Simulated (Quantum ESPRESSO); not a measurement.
# BN (F-43m): what a setting does to the phonons, part 4 of 4

Wanted: convergence of the phonon frequencies of BN (F-43m).

Quantum ESPRESSO 7.5; DFT LDA, scalar-relativistic, plane waves, PseudoDojo norm-conserving pseudopotentials.

So far. Step 18 (Linear response at Γ, k mesh 14×14×14): The highest optical mode without the LO-TO term lies at 1068.6 cm⁻¹, +0.0 from the run before.

## Step 19: Self-consistent run for the response, k mesh 16×16×16

Input file scf.in:

```
&CONTROL
  calculation = 'scf'
  prefix      = 'x'
  outdir      = './tmp'
  pseudo_dir  = './pseudo'
  tprnfor     = .true.
  tstress     = .true.
/
&SYSTEM
  ibrav       = 0
  nat         = 2
  ntyp        = 2
  ecutwfc     = 92.0
  occupations = 'fixed'
  nbnd        = 6
/
&ELECTRONS
  conv_thr         = 1.0d-12
  mixing_beta      = 0.7
  electron_maxstep = 100
/
ATOMIC_SPECIES
 B      10.8100  B.upf
 N      14.0070  N.upf
CELL_PARAMETERS angstrom
    -1.790680992    0.000000000    1.790680992
     0.000000000    1.790680992    1.790680992
    -1.790680992    1.790680992    0.000000000
ATOMIC_POSITIONS crystal
 B      0.000000000   0.000000000   0.000000000
 N      0.750000000   0.750000000   0.750000000
K_POINTS automatic
 16 16 16 0 0 0
```

Launch:

```bash
$ OMP_NUM_THREADS=1 mpirun -n 4 pw.x -nk 4 -in scf.in > scf.out
```

Output:

```text
[banners, grids, parts of the stress and lines that vanish by symmetry left out]
[banner, memory and clock lines left out]
Program PWSCF v.7.5

[...]
kinetic-energy cutoff     =      92.0000  Ry
     charge density cutoff     =     368.0000  Ry
     scf convergence threshold =      1.0E-12
[...]
Exchange-correlation= SLA  PW   NOGX NOGC
                           (   1   4   0   0   0   0   0)
[...]
24 Sym. Ops. (no inversion) found
[...]
number of k points=   145
[...]
c_bands:  1 eigenvalues not converged
[...]
End of self-consistent calculation
[...]
highest occupied, lowest unoccupied level (ev):    11.3616   15.8188
!    total energy              =     -26.85198698 Ry
[...]
convergence has been achieved in  14 iterations
[...]
atom    1 type  1   force =    -0.00000000    0.00000000   -0.00000000
     atom    2 type  2   force =     0.00000000   -0.00000000    0.00000000
     Total force =     0.000000     Total SCF correction =     0.000000
[...]
total   stress  (Ry/bohr**3)                   (kbar)     P=        0.28
[...]
XML data file, charge density, pseudopotentials, collected wavefunctions
```

It took 7.7 s on 4 MPI ranks of Arm Neoverse V1, shared host.

## Step 20: Linear response at Γ, k mesh 16×16×16

It starts from a fresh copy of the ground state of step 19.

Input file ph.in:

```
phonons
&INPUTPH
  prefix = 'x'
  outdir = './tmp'
  fildyn = 's.dyn'
  tr2_ph = 1.0d-18
  epsil  = .true.
/
0.000000000000 0.000000000000 0.000000000000
```

Launch:

```bash
$ OMP_NUM_THREADS=1 mpirun -n 4 ph.x -nk 4 -in ph.in > ph.out
```

Output:

```text
[banners, grids, parts of the stress and lines that vanish by symmetry left out]
[banner, memory and clock lines left out]
Program PHONON v.7.5

[...]
Exchange-correlation= PW
                           (   1   4   0   0   0   0   0)
[...]
kinetic-energy cut-off    =      92.0000  Ry
     charge density cut-off    =     368.0000  Ry
     convergence threshold     =      1.0E-18
[...]
Exchange-correlation= PW
                           (   1   4   0   0   0   0   0)
[...]
q = (   0.0000000   0.0000000   0.0000000 )
     25 Sym.Ops. (with q -> -q+G )
     G cutoff =  213.4776  (   9257 G-vectors)     FFT grid: ( 30, 30, 30)
     number of k points=   145
[...]
Mode symmetry, T_d (-43m)  point group:
[...]
Dielectric constant
[...]
End of electric fields calculation
          Dielectric constant in cartesian axis
          (       4.506523487      -0.000000000       0.000000000 )
[...]
Ey  (        0.00000        1.87838        0.00000 )
      Ez  (        0.00000        0.00000        1.87838 )
           atom    2  N     Mean Z*:       -1.87837
      Ex  (       -1.87837        0.00000        0.00000 )
      Ey  (        0.00000       -1.87837        0.00000 )
      Ez  (        0.00000        0.00000       -1.87837 )
          Effective charges Sum: Mean:        0.00002
[...]
Effective charges (d Force / dE) in cartesian axis with asr applied:
           atom    1  B     Mean Z*:        1.87837
[...]
atom    2  N     Mean Z*:       -1.87837
[...]
q = (    0.000000000   0.000000000   0.000000000 )
[...]
freq (    1) =      -0.020708 [THz] =      -0.690747 [cm-1]
     freq (    2) =      -0.020708 [THz] =      -0.690747 [cm-1]
     freq (    3) =      -0.020708 [THz] =      -0.690747 [cm-1]
     freq (    4) =      32.036615 [THz] =    1068.626464 [cm-1]
     freq (    5) =      32.036615 [THz] =    1068.626464 [cm-1]
     freq (    6) =      32.036615 [THz] =    1068.626464 [cm-1]
[...]
Mode symmetry, T_d (-43m)  point group:
     freq (   1-   3) =         -0.7  [cm-1]   --> T_2  G_15 P_4   I+R
     freq (   4-   6) =       1068.6  [cm-1]   --> T_2  G_15 P_4   I+R
```

Wall time 66 s (4 MPI ranks); 4.4 min of CPU time.

The highest optical mode without the LO-TO term lies at 1068.6 cm⁻¹, +0.0 from the run before.

## Step 21: The series together: k divisions

No sum rule. Series, by row:

```
k divisions (longest)  mode 1 (cm⁻¹)  mode 2 (cm⁻¹)  mode 3 (cm⁻¹)  mode 4 (cm⁻¹)  mode 5 (cm⁻¹)  mode 6 (cm⁻¹)  mean ε∞  pressure (GPa)  CPU time (s)
                    4          -2.27          -2.27          -2.27           1074           1074           1074    5.126            0.68          24.9
                    6           1.75           1.75           1.75           1069           1069           1069    4.603            0.07          40.1
                    8          -2.76          -2.76          -2.76           1069           1069           1069    4.521            0.03            70
                   10           0.76           0.76           0.76           1069           1069           1069    4.508            0.03         101.3
                   12          -2.32          -2.32          -2.32           1069           1069           1069    4.507            0.03         146.4
                   14          -2.03          -2.03          -2.03           1069           1069           1069    4.506            0.03         208.4
                   16          -0.69          -0.69          -0.69           1069           1069           1069    4.506            0.03         295.3
```

Shifts of the modes along the series. Table of frequency less that of the tightest run, optical mode 1 by k divisions:

```
k divisions  frequency less that of the tightest run, optical mode 1 (cm⁻¹)
       4.00                                                            5.78
       6.00                                                            0.55
       8.00                                                            0.05
      10.00                                                               0
      12.00                                                               0
      14.00                                                               0
      16.00                                                               0
```

The optical modes lie up to 5.8 cm⁻¹ from the reference run of the series, and 0.00 cm⁻¹ in the run next to it. These are the frequencies of ph.x before the sum rule.

## Step 22: Results

| Quantity | Value |
| --- | --- |
| volume per atom | 5.74 Å³ |
| gap on the k-mesh | 4.46 eV |
| highest optical zone-centre mode (no LO-TO term) | 1069 cm⁻¹ |
| highest mode moved by the LO-TO term | 1301 cm⁻¹ |
| mean high-frequency dielectric constant | 4.51 |
| largest Born charge in size (third of the trace) | 1.88 e |
| mean static dielectric constant | 6.68 |
| imaginary optical modes at the zone centre (no q mesh in this session) | none |
| shift between the two tightest values of k divisions | 0 cm⁻¹ |

**Reading.** The step to the tightest k divisions moves no mode (acoustic ones at Γ apart) by more than 0.05 cm⁻¹, and from k divisions 6 on these modes hold within 1 cm⁻¹ of the tightest run. Over the series in k divisions the highest listed mode runs from 1068.6 to 1074.4 cm⁻¹ and the CPU time spans a factor of 12. At the LDA level the optical modes of BN (F-43m) at the zone centre (no LO-TO term) lie at 1069 cm⁻¹. Along the directions run, the highest mode that the macroscopic field moves lies at 1301 cm⁻¹. Lattice motion raises the mean dielectric constant from 4.507 to 6.677. The Lyddane-Sachs-Teller relation holds: (ωLO/ωTO)² is 1.48 and ε₀/ε∞ is 1.48. These are harmonic frequencies at zero temperature: anharmonic shifts and linewidths and thermal expansion are left out. The structure comes from a database and need not be the phase that is stable at ambient conditions.

[Host names and launcher messages were left out of these logs when they were recorded.]

[Logs are printed without paths, hosts, clocks, repeated set-up lines and the standing remarks that a program may print on its own settings, such as how far it seeks lower states.]

[Hosts, paths, dates, database ids (printed as entryN), source tags and the programs' standing remarks are cut or masked in the printed files.]
